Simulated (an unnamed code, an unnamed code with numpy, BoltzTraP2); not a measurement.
# Band extrema and thermoelectric coefficients of GaP, part 2 of 3

Aim: where do the bands of GaP have their extrema, how heavy are electrons and holes, and what Seebeck coefficient follows?

unnamed code; DFT LDA, scalar-relativistic, plane waves, PAW.

So far. Step 2 (A first look on a coarse mesh): The cell starts stretched (-2.7 GPa), and the mesh shows a gap of 1.49 eV. Step 4 (Band mesh and path): The path shows an indirect gap of 1.44 eV (valence top at Γ, conduction bottom between Γ and X). The least direct gap is 1.61 eV.

## (6) Search between mesh points

Contents of input.yaml:

```yaml
crystal:
  lattice:
    - [0.0, 2.72525, 2.72525]
    - [2.72525, 0.0, 2.72525]
    - [2.72525, 2.72525, 0.0]
  atoms:
    - { symbol: Ga, position: [0.0, 0.0, 0.0] }
    - { symbol: P, position: [0.75, 0.75, 0.75] }
kpoints:
  mp_grid: { grid: [8, 8, 8] }
hamiltonian:
  xc: lda
scf:
  occupations: { method: gaussian, width: 0.01 }
  n_extra_bands: 8
output:
  eigenvalues: true
  eigenstates:
    kpoints:
      - [0.0, 0.425841517, 0.425841517]
      - [0.0, 0.433058395, 0.433058395]
      - [0.007216878, 0.425841517, 0.433058395]
      - [0.007216878, 0.433058395, 0.425841517]
      - [0.005103104, 0.430944621, 0.436047724]
      - [-0.005103104, 0.430944621, 0.425841517]
      - [0.005103104, 0.436047724, 0.430944621]
      - [-0.005103104, 0.425841517, 0.430944621]
      - [0.010206207, 0.430944621, 0.430944621]
      - [0.0, 0.420738413, 0.430944621]
      - [0.0, 0.418624639, 0.418624639]
      - [-0.007216878, 0.425841517, 0.418624639]
      - [-0.007216878, 0.418624639, 0.425841517]
      - [-0.005103104, 0.420738413, 0.41563531]
      - [0.005103104, 0.420738413, 0.425841517]
      - [-0.005103104, 0.41563531, 0.420738413]
      - [0.005103104, 0.425841517, 0.420738413]
      - [-0.010206207, 0.420738413, 0.420738413]
      - [0.0, 0.430944621, 0.420738413]
checkpoint:
  read: start.run
  write: ck
  compress: false
  write_wavefunctions: false
  write_every: 100000
```

Launch:

```sh
> dft run input.yaml --threads 4 --pin off --max-ram 9216MiB --backend cpu --events-out ev --progress --plain --runs-dir out
```

Numbers of over 12 decimals in the logs are rounded to 6 here.

Log:

```text
[...]
Crystal: 2 atoms, lattice volume = 40.481 Å³
Basis set: ecut = 420 eV, 749 PW (Γ)
Bands: 17, of which v1, the nominal top of the filled ones, is band 9 counted from 1 (8 counted from 0)
Symmetry: 24 space group operations
[...]
k-points: 29 of 512 (time reversal used)
[...]
--- Band table (eV; the first three rows and the last of 29) ---
  k-point 0: bands = [... 5 lower, -5.6783, 6.8411, 6.8411, 6.8411, 8.4498, 10.6273, 10.6273, 10.6273, ... 4 higher]
  k-point 1: bands = [... 5 lower, -5.4762, 5.1631, 6.6069, 6.6069, 9.1204, 10.9795, 10.9795, 11.1779, ... 4 higher]
  k-point 2: bands = [... 5 lower, -4.9014, 2.9037, 6.1692, 6.1692, 8.8286, 11.4878, 11.4878, 13.0179, ... 4 higher]
  k-point 28: bands = [... 5 lower, -2.5836, 0.1961, 3.2200, 3.3672, 11.4297, 11.6027, 12.7992, 12.8415, ... 4 higher]
[key lines of the parts left out:]
SCF converged after 3 iterations
Free energy (F): -4433.754006 eV
Fermi energy:    7.586360 eV
```

Run time: 1 s. Hardware: 4 threads of Arm Neoverse V1, shared host; peak memory 0.3 GiB.

## (7) Curvature at the band edges

The curvature is taken from levels at small steps around each extremum, in 13 directions and at two step lengths.

input.yaml, the sections that differ from step 6:

```yaml
output:
  eigenvalues: true
  eigenstates:
    kpoints:
      - [0.0, 0.42656266, 0.42656266]
      - [0.0, 0.430032556, 0.430032556]
      - [0.003469896, 0.42656266, 0.430032556]
      - [0.003469896, 0.430032556, 0.42656266]
      - [0.002453587, 0.429016247, 0.431469834]
      - [-0.002453587, 0.429016247, 0.42656266]
      - [0.002453587, 0.431469834, 0.429016247]
      - [-0.002453587, 0.42656266, 0.429016247]
      [... 204 more points cut here ...]
# crystal, kpoints, hamiltonian, scf, checkpoint: as in step 6
```

Log:

```text
[...]
Crystal: 2 atoms, lattice volume = 40.481 Å³
Basis set: ecut = 420 eV, 749 PW (Γ)
Bands: 17, of which v1, the nominal top of the filled ones, is band 9 counted from 1 (8 counted from 0)
Symmetry: 24 space group operations
[...]
k-points: 29 of 512 (time reversal used)
[...]
SCF iter   3: F=-4433.754006 eV  HF=-4433.754006 eV  |F-HF|=5.00e-11  |Δ(HF+E_count)|=  1.68e-10  Δρ=8.42e-7  dr2=1.50e-10  ethr=3.59e-12  ⟨swp⟩=1.1  Hψ=1348  notcnv=0
SCF 1 converged in 3 iterations: F = -4433.754006 eV  dr2 = 1.50e-10
[...]
SCF converged after 3 iterations
Free energy (F): -4433.754006 eV
[...]
Internal energy: -4433.754006 eV  (E = F + TS)
E sigma→0 (E₀):  -4433.754006 eV
Fermi energy:    7.586360 eV
[...]
--- Band table (eV; the first three rows and the last of 29) ---
  k-point 0: bands = [... 5 lower, -5.6783, 6.8411, 6.8411, 6.8411, 8.4498, 10.6273, 10.6273, 10.6273, ... 4 higher]
  k-point 1: bands = [... 5 lower, -5.4762, 5.1631, 6.6069, 6.6069, 9.1204, 10.9795, 10.9795, 11.1779, ... 4 higher]
  k-point 2: bands = [... 5 lower, -4.9014, 2.9037, 6.1692, 6.1692, 8.8286, 11.4878, 11.4878, 13.0179, ... 4 higher]
  k-point 28: bands = [... 5 lower, -2.5836, 0.1961, 3.2200, 3.3672, 11.4297, 11.6027, 12.7992, 12.8415, ... 4 higher]
```

Elapsed: 3.1 s, on 4 threads; peak memory 0.32 GiB.

Numbers from this step:

```
gap                             : 1.438 eV
least direct gap at the extrema : 1.609 eV
```

Principal masses from central differences at 0.008 and 0.03 1/Å; none where several bands meet, where no mass tensor could be fitted or where the gap at the point is too small for a parabola. Band extrema:

| band | point | k1 | k2 | k3 | valleys in the zone | degeneracy | E - E_VBM (eV) | direct gap there (eV) | m1 (m_e) | m2 (m_e) | m3 (m_e) | DOS mass of one valley (m_e) | conductivity mass (m_e) | non-parabolicity (1/eV) |
| --- | --- | --- | --- | --- | --- | --- | --- | --- | --- | --- | --- | --- | --- | --- |
| conduction | Γ-X 0.85 | 0 | 0.4266 | 0.4266 | 6 | 1 | 1.438 | 4.056 | 0.224 | 0.224 | 1.06 | 0.376 | 0.304 | - |
| conduction | L | 0 | 0 | -0.5 | 4 | 1 | 1.5 | 2.63 | 0.129 | 0.129 | 1.8 | 0.31 | 0.186 | - |
| conduction | Γ | 0 | 0 | 0 | 1 | 1 | 1.609 | 1.609 | 0.103 | 0.103 | 0.103 | 0.103 | 0.103 | 0.088 |
| valence | Γ | 0 | 0 | 0 | 1 | 3 | 0 | 1.609 | - | - | - | - | - | - |

Cartesian directions of the cell. Directional masses, by row:

| band | point | branch from the edge | offset from the edge (eV) | m along 100 (m_e) | m along 010 (m_e) | m along 001 (m_e) | m along 110 (m_e) | m along 101 (m_e) | m along 011 (m_e) | m along 111 (m_e) |
| --- | --- | --- | --- | --- | --- | --- | --- | --- | --- | --- |
| conduction | Γ-X 0.85 | 1 | 0 | 1.06 | 0.224 | 0.224 | 0.369 | 0.369 | 0.224 | 0.304 |
| conduction | L | 1 | 0 | 0.186 | 0.186 | 0.186 | 0.338 | 0.129 | 0.129 | 0.144 |
| conduction | Γ | 1 | 0 | 0.103 | 0.103 | 0.103 | 0.103 | 0.103 | 0.103 | 0.104 |
| valence | Γ | 1 | 0 | 0.316 | 0.316 | 0.316 | 2.38 | 2.38 | 2.38 | 0.848 |
| valence | Γ | 2 | 0 | 0.316 | 0.316 | 0.316 | 0.328 | 0.328 | 0.328 | 0.848 |
| valence | Γ | 3 | 0 | 0.0933 | 0.0933 | 0.0933 | 0.0752 | 0.0752 | 0.0752 | 0.0716 |

The band alignment (eV, zero at the valence-band maximum):

|  | energy (eV) |
| --- | --- |
| conduction Γ-X 0.85 | 1.44 |
| conduction L | 1.50 |
| conduction Γ | 1.61 |
| valence Γ | 0.00 |
| valence Γ | 0.00 |
| valence Γ | 0.00 |

The refined gap is 1.438 eV, 52 meV under the value on the ground-state mesh, which misses an extremum. The valence top is threefold here, which spin–orbit coupling would split.

## (8) Boltzmann transport at constant relaxation time

Boltzmann transport with one relaxation time: doping only moves the chemical potential, and τ drops out of the Seebeck and Hall coefficients.

This step: DFT LDA, scalar-relativistic, plane waves, PAW (unnamed code with numpy post-processing).

Numbers from this step:

```yaml
hole_density_of_states_mass_at_300_k: 1.25 m_e, all valleys
electron_density_of_states_mass_at_300_k: 1.29 m_e, all valleys; rough where light
gap_used: 1.438 eV
```

Rigid bands, constant relaxation time; rows that the mesh does not resolve are left out; x, y and z agree. Transport, by row, the first 40 of 48 rows:

| T (K) | doping (cm^-3, + holes) | mu - E_VBM (eV) | S x (uV/K) | sigma/tau x (1/(Ω m s)) | kappa_e/tau x (W/(m K s)) | S² sigma/tau x (W/(m K² s)) | R_H, B along z (cm³/C) | Lorenz number (1e-8 V²/K²) | conductivity mass (m_e) | minority/majority carriers | mean S with tau ~ 1/DOS (uV/K) |
| --- | --- | --- | --- | --- | --- | --- | --- | --- | --- | --- | --- |
| 300 | -1.00e21 | 1.652 | -58 | 7.92e19 | 5.63e14 | 2.67e11 | -0.00496 | 2.37 | 0.356 | 6.10e-30 | -32.8 |
| 300 | -3.00e20 | 1.541 | -106.2 | 2.45e19 | 1.63e14 | 2.76e11 | -0.0176 | 2.23 | 0.346 | 1.50e-27 | -64.8 |
| 300 | -1.00e20 | 1.483 | -171.2 | 8.32e18 | 5.35e13 | 2.44e11 | -0.0533 | 2.14 | 0.339 | 4.30e-26 | -114.6 |
| 300 | -3.00e19 | 1.439 | -259.2 | 2.53e18 | 1.58e13 | 1.70e11 | -0.178 | 2.08 | 0.334 | 7.90e-25 | -196.7 |
| 300 | -1.00e19 | 1.407 | -348.7 | 8.49e17 | 5.23e12 | 1.03e11 | -0.535 | 2.05 | 0.332 | 8.30e-24 | -284.8 |
| 300 | -3.00e18 | 1.374 | -450.6 | 2.55e17 | 1.56e12 | 5.18e10 | -1.78 | 2.04 | 0.331 | 9.70e-23 | -386.2 |
| 300 | -1.00e18 | 1.345 | -544.7 | 8.52e16 | 5.21e11 | 2.53e10 | -5.35 | 2.04 | 0.331 | 8.90e-22 | -480.2 |
| 300 | -1.00e17 | 1.285 | -742.9 | 8.52e15 | 5.21e10 | 4.70e9 | -53.6 | 2.04 | 0.331 | 8.90e-20 | -678.3 |
| 300 | 1.00e17 | 0.1515 | 747.8 | 6.94e15 | 3.87e10 | 3.88e9 | 65.5 | 1.86 | 0.406 | 8.90e-20 | 681.7 |
| 300 | 1.00e18 | 0.0918 | 549.5 | 6.95e16 | 3.87e11 | 2.10e10 | 6.54 | 1.86 | 0.406 | 8.90e-22 | 483.9 |
| 300 | 3.00e18 | 0.063 | 455.3 | 2.09e17 | 1.16e12 | 4.33e10 | 2.17 | 1.85 | 0.405 | 9.70e-23 | 390.5 |
| 300 | 1.00e19 | 0.0303 | 352.8 | 7.00e17 | 3.87e12 | 8.71e10 | 0.645 | 1.84 | 0.403 | 8.20e-24 | 291.1 |
| 300 | 3.00e19 | -0.0023 | 261.4 | 2.13e18 | 1.16e13 | 1.45e11 | 0.21 | 1.82 | 0.397 | 7.80e-25 | 208.1 |
| 300 | 1.00e20 | -0.0467 | 164.7 | 7.25e18 | 3.97e13 | 1.97e11 | 0.0592 | 1.82 | 0.389 | 4.20e-26 | 131.8 |
| 300 | 3.00e20 | -0.1111 | 85.8 | 2.15e19 | 1.34e14 | 1.58e11 | 0.0184 | 2.08 | 0.394 | 1.20e-27 | 63 |
| 300 | 1.00e21 | -0.2507 | 41.3 | 6.38e19 | 4.57e14 | 1.09e11 | 0.00507 | 2.39 | 0.442 | 1.60e-30 | 22.6 |
| 600 | -1.00e21 | 1.64 | -109.3 | 7.92e19 | 1.06e15 | 9.46e11 | -0.00489 | 2.23 | 0.356 | 1.90e-15 | -67.4 |
| 600 | -3.00e20 | 1.515 | -182.1 | 2.42e19 | 3.09e14 | 8.02e11 | -0.0171 | 2.13 | 0.35 | 7.00e-14 | -125.6 |
| 600 | -1.00e20 | 1.438 | -264 | 8.14e18 | 1.02e14 | 5.67e11 | -0.0519 | 2.09 | 0.346 | 9.50e-13 | -199.4 |
| 600 | -3.00e19 | 1.367 | -362.3 | 2.45e18 | 3.04e13 | 3.22e11 | -0.174 | 2.07 | 0.345 | 1.20e-11 | -294.3 |
| 600 | -1.00e19 | 1.308 | -455.3 | 8.19e17 | 1.01e13 | 1.70e11 | -0.522 | 2.06 | 0.344 | 1.20e-10 | -386.3 |
| 600 | -3.00e18 | 1.245 | -558.5 | 2.46e17 | 3.04e12 | 7.67e10 | -1.74 | 2.06 | 0.344 | 1.30e-9 | -489.1 |
| 600 | -1.00e18 | 1.188 | -653 | 8.20e16 | 1.01e12 | 3.50e10 | -5.23 | 2.06 | 0.344 | 1.20e-8 | -583.5 |
| 600 | -1.00e17 | 1.069 | -851.3 | 8.20e15 | 1.01e11 | 5.94e9 | -52.3 | 2.06 | 0.344 | 1.20e-6 | -781.8 |
| 600 | 1.00e17 | 0.3633 | 827.5 | 7.00e15 | 7.19e10 | 4.80e9 | 57.8 | 1.71 | 0.402 | 1.20e-6 | 781.3 |
| 600 | 1.00e18 | 0.2441 | 629.1 | 7.00e16 | 7.19e11 | 2.77e10 | 5.78 | 1.71 | 0.402 | 1.20e-8 | 583 |
| 600 | 3.00e18 | 0.187 | 534.5 | 2.10e17 | 2.16e12 | 6.00e10 | 1.93 | 1.71 | 0.402 | 1.30e-9 | 488.6 |
| 600 | 1.00e19 | 0.1237 | 431 | 7.01e17 | 7.21e12 | 1.30e11 | 0.576 | 1.72 | 0.402 | 1.20e-10 | 385.8 |
| 600 | 3.00e19 | 0.0641 | 337.1 | 2.10e18 | 2.18e13 | 2.39e11 | 0.191 | 1.73 | 0.402 | 1.20e-11 | 293.5 |
| 600 | 1.00e20 | -0.008 | 236 | 6.99e18 | 7.47e13 | 3.89e11 | 0.0562 | 1.78 | 0.403 | 9.00e-13 | 196.4 |
| 600 | 3.00e20 | -0.0922 | 150 | 2.05e19 | 2.39e14 | 4.62e11 | 0.018 | 1.94 | 0.412 | 5.90e-14 | 114.1 |
| 600 | 1.00e21 | -0.2417 | 80 | 6.32e19 | 8.42e14 | 4.05e11 | 0.00503 | 2.22 | 0.446 | 9.80e-16 | 48.8 |
| 900 | -1.00e21 | 1.617 | -150.5 | 7.88e19 | 1.51e15 | 1.79e12 | -0.00481 | 2.13 | 0.358 | 1.90e-10 | -99.7 |
| 900 | -3.00e20 | 1.474 | -235.5 | 2.39e19 | 4.46e14 | 1.33e12 | -0.0166 | 2.07 | 0.353 | 4.10e-9 | -173.5 |
| 900 | -1.00e20 | 1.372 | -323.2 | 8.02e18 | 1.48e14 | 8.37e11 | -0.0503 | 2.05 | 0.351 | 4.50e-8 | -256.3 |
| 900 | -3.00e19 | 1.273 | -424.2 | 2.41e18 | 4.43e13 | 4.34e11 | -0.168 | 2.04 | 0.351 | 5.40e-7 | -355.3 |
| 900 | -1.00e19 | 1.186 | -518.1 | 8.04e17 | 1.48e13 | 2.16e11 | -0.506 | 2.04 | 0.35 | 5.00e-6 | -448.6 |
| 900 | -3.00e18 | 1.092 | -621.5 | 2.41e17 | 4.47e12 | 9.32e10 | -1.69 | 2.06 | 0.35 | 5.50e-5 | -551.7 |
| 900 | -1.00e18 | 1.007 | -715.2 | 8.05e16 | 1.61e12 | 4.12e10 | -5.05 | 2.22 | 0.35 | 5.00e-4 | -645.2 |
| 900 | -1.00e17 | 0.8316 | -834.8 | 8.75e15 | 1.34e12 | 6.10e9 | -43.2 | 17 | - | 0.046 | -747.7 |

Mean of the diagonal. The Seebeck coefficient by p-type doping:

| p-type doping (cm^-3) | 300 K (μV/K) | 600 K (μV/K) | 900 K (μV/K) |
| --- | --- | --- | --- |
| 1.0e17 | 748 | 828 | 767 |
| 1.0e18 | 550 | 629 | 677 |
| 3.0e18 | 455 | 534 | 584 |
| 1.0e19 | 353 | 431 | 480 |
| 3.0e19 | 261 | 337 | 386 |
| 1.0e20 | 165 | 236 | 284 |
| 3.0e20 | 85.8 | 150 | 196 |
| 1.0e21 | 41.3 | 80 | 114 |

The density of states has structure finer than the step of the table below, so its rows give means over 0.2 eV, whole bins alone (the curve runs from -1.5 to 2.92 eV). Peaks (eV: height): -1.48: 1.37, 2.64: 1.91.

Density of states against energy, zero at the valence-band maximum; means over each step:

| energy (eV) | density of states (states/eV/cell) |
| --- | --- |
| -1.4 | 1.29 |
| -1.2 | 1.24 |
| -1.0 | 0.872 |
| -0.8 | 0.627 |
| -0.6 | 0.474 |
| -0.4 | 0.342 |
| -0.2 | 0.217 |
| 0.0 | 0.0496 |
| 0.2 | 0 |
| 0.4 | 0 |
| 0.6 | 0 |
| 0.8 | 0 |
| 1.0 | 0 |
| 1.2 | 0 |
| 1.4 | 0.0217 |
| 1.6 | 0.259 |
| 1.8 | 0.498 |
| 2.0 | 0.708 |
| 2.2 | 0.948 |
| 2.4 | 1.25 |
| 2.6 | 1.70 |
| 2.8 | 1.74 |

Settings: bands on 20×20×20 points, 1607 star functions (5 a point), sums on 120×120×120; no shift of the gap.

The thermal density-of-states mass of electrons, 1.3 mₑ, agrees with 1.2 mₑ from the curvature and the valley count.

## (9) BoltzTraP2

BoltzTraP2 reads the same dense bands, as an independent check.

This step: DFT LDA, scalar-relativistic, plane waves, PAW; rigid bands, constant relaxation time (BoltzTraP2 26.3.1).

Launch:

```sh
> btp2 -vv -n 4 interpolate -m 5 -e -0.1 -E 0.1 boltztrap.boltztrap
> btp2 -vv -n 4 integrate interpolation.bt2 250:800:250
```

Log:

```text
[... loader messages cut ...]
INFO    │ successfully loaded a VASP calculation
INFO    │ Fermi energy: 0.278017
INFO    │ Number of independent second-order linear response tensors: 1
INFO    │ Nvalence (before BANDANA) = 18.0
INFO    │ BANDANA output
INFO    │ 6 -0.000334248 0.251406 True
INFO    │ 7 0.100796 0.251406 True
INFO    │ 8 0.123743 0.251406 True
INFO    │ 9 0.304628 0.420035 True
INFO    │ 10 0.313067 0.470926 True
INFO    │ Nvalence (after BANDANA chops off low and high lying bands) = 6.0
INFO    │ there are 256 irreducible k points in the input
INFO    │ 1280 irreducible k points have been requested
INFO    │ 48 unique rotations
INFO    │ 61440 total k points in the sphere
INFO    │ 1522 irreducible k points have been generated
INFO    │ the interpolation took 0.667 s
INFO    │ about to save the results to <dir>
INFO    │ saving the results took 0.0923 s
INFO    │ successfully loaded a BT2 calculation
INFO    │ Fermi energy: 0.278017
INFO    │ sucessfully loaded interpolation.bt2
INFO    │ rebuilding the bands took 0.583 s
INFO    │ computing the DOS took 0.44 s
INFO    │ smoothing the DOS took 0.00104 s
INFO    │ Temperatures: [250. 500. 750.]
INFO    │ Fermi level from DFT: 0.278017
INFO    │ Refined Fermi level: 0.277731
INFO    │ Intrinsic chemical potential for each T: [0.27773124 0.27773124 0.27773124]
INFO    │ Chemical potentials: [0.02168676 0.02208251 0.02247825 ... 0.44908712 0.44948286 0.4498786 ]
INFO    │ computing the FD moments took 0.478 s
INFO    │ trace output file: interpolation.trace
INFO    │ conductivity/seebeck output file: interpolation.condtens
INFO    │ Hall coefficient output file: interpolation.halltens
INFO    │ JSON output file: interpolation.btj
```

Elapsed: 7 s, on 4 threads; peak memory 0.49 GiB; 7.8 s of CPU time.

(Part 2 of 3 ends here.)

[Launcher and loader lines and one remark on files are left out of these logs.]

[Logs are printed without paths, hosts, clocks, repeated set-up lines and the standing remarks that a program may print on its own settings, such as how far it seeks lower states.]

[Hosts, paths, dates, database ids (printed as entryN), source tags and the programs' standing remarks are cut or masked in the printed files.]
